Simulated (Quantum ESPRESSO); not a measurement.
# Iridium: vibrational entropy S against temperature, fitted and tested on a withheld row

The database entry behind the starting cell differs from later determinations by our own check (0.1 to 0.3 % short, probably kX units), so it need not match the best structure at ambient conditions.

System: Iridium, 1 Ir in the cell, space group Fm-3m. Cell as run: a = 2.694, b = 2.694, c = 2.694 Å, angles 60.0, 60.0, 60.0°, 1 atoms. From the study “Iridium (Fm-3m): from the cell to the phonon bands”.

Method: DFT LDA, scalar-relativistic, plane waves, PseudoDojo norm-conserving pseudopotentials (Quantum ESPRESSO 7.5). Settings shared by all rows: cutoff 75 Ry, 16×16×16 k-mesh, Marzari-Vanderbilt occupations, smearing width 0.02 Ry, 4×4×4 q-mesh, acoustic sum rule “simple”, DOS mesh 20×20×20. These are harmonic frequencies at zero temperature: anharmonic shifts and linewidths and thermal expansion are left out. Spin-orbit coupling is left out, which can matter for the heavy elements here.

Harmonic thermodynamic functions per atom, summed over the density of states scaled to three modes an atom; melting is ignored.

The table, with one value held back:

```
temperature (K)  vibrational entropy S (J/mol-atom/K)
              0                                  0.00
             50                                  2.67
            100                                 11.35
            200                                 25.53
            300                                     ?
            400                                 41.95
            500                                 47.41
            600                                 51.90
            700                                 55.71
            800                                 59.01
            900                                 61.94
           1000                                 64.55
```

What vibrational entropy S should the row at temperature = 300 K hold? Fit a suitable law to the other rows.

**Law.** At high temperature the harmonic entropy is S = 3R [ln(T/θ₀) + 1] + b/T², with kθ₀ the geometric mean of ħω, so S − 3R ln T is a straight line in 1/T² (3R = 24.943 J/(mol K), T in K). Only rows from 300 K up are used. In symbols, S − 3R ln T = c0 + c1 (10⁴/T²), with vibrational entropy S in J/mol-atom/K.

**Fit.** Least squares on 7 rows: the means are 0.026951 for 10⁴/T² and -107.668 for S − 3R ln T; the sums about the means are Sxx = 0.00210642 and Sxy = 0.0101762. So c1 = Sxy/Sxx = 4.831 and c0 = -107.668 − c1 × 0.026951 = -107.798.

```
temperature (K)    10⁴/T²  S − 3R ln T  computed     fit  computed − fit
            400    0.0625    -107.4975     41.95  41.951          -0.001
            500      0.04    -107.6035     47.41  47.409           0.001
            600  0.027778    -107.6612     51.90  51.897           0.003
            700  0.020408    -107.6962     55.71  55.707           0.003
            800  0.015625    -107.7269     59.01  59.014          -0.004
            900  0.012346    -107.7349     61.94  61.936           0.004
           1000      0.01    -107.7529     64.55  64.553          -0.003
```

The intercept is 3R (1 − ln θ₀), so θ₀ = exp(1 − c0/3R) = 205 K, or 142 cm⁻¹.

**Prediction.** At temperature = 300 K, 10⁴/T² = 0.11111, the fit gives S − 3R ln T = -107.2612, so the law predicts 35.011 J/mol-atom/K. The computed value is 35.00 J/mol-atom/K, 0.011 below the prediction (under 0.1 % of it). The row lies beyond the fitted rows, so this is an extrapolation.

Measured cost of this study's runs, whether or not they are used above (LDA, Ir, 1 atom, k-mesh 16×16×16, cutoff 75 Ry), on shared hosts:

| program | run | q-mesh | hardware | wall time |
| --- | --- | --- | --- | --- |
| Quantum ESPRESSO's pw.x | SCF | – | 4 MPI ranks of Intel Xeon at 2.70GHz | 9.3 s |
| Quantum ESPRESSO's ph.x | phonons by linear response | 4×4×4 | 4 MPI ranks of Intel Xeon at 2.70GHz | 55 min |
| Quantum ESPRESSO's matdyn.x | phonon density of states | 4×4×4 | 1 thread of Intel Xeon at 2.70GHz | 5.8 s |

Each time is that of one step. Some steps read the files of earlier runs, which need not all be listed here.

[Host names and launcher messages were left out of these logs when they were recorded.]

[Logs are printed without paths, hosts, clocks, repeated set-up lines and the standing remarks that a program may print on its own settings, such as how far it seeks lower states.]

[Hosts, paths, dates, database ids (printed as entryN), source tags and the programs' standing remarks are cut or masked in the printed files.]
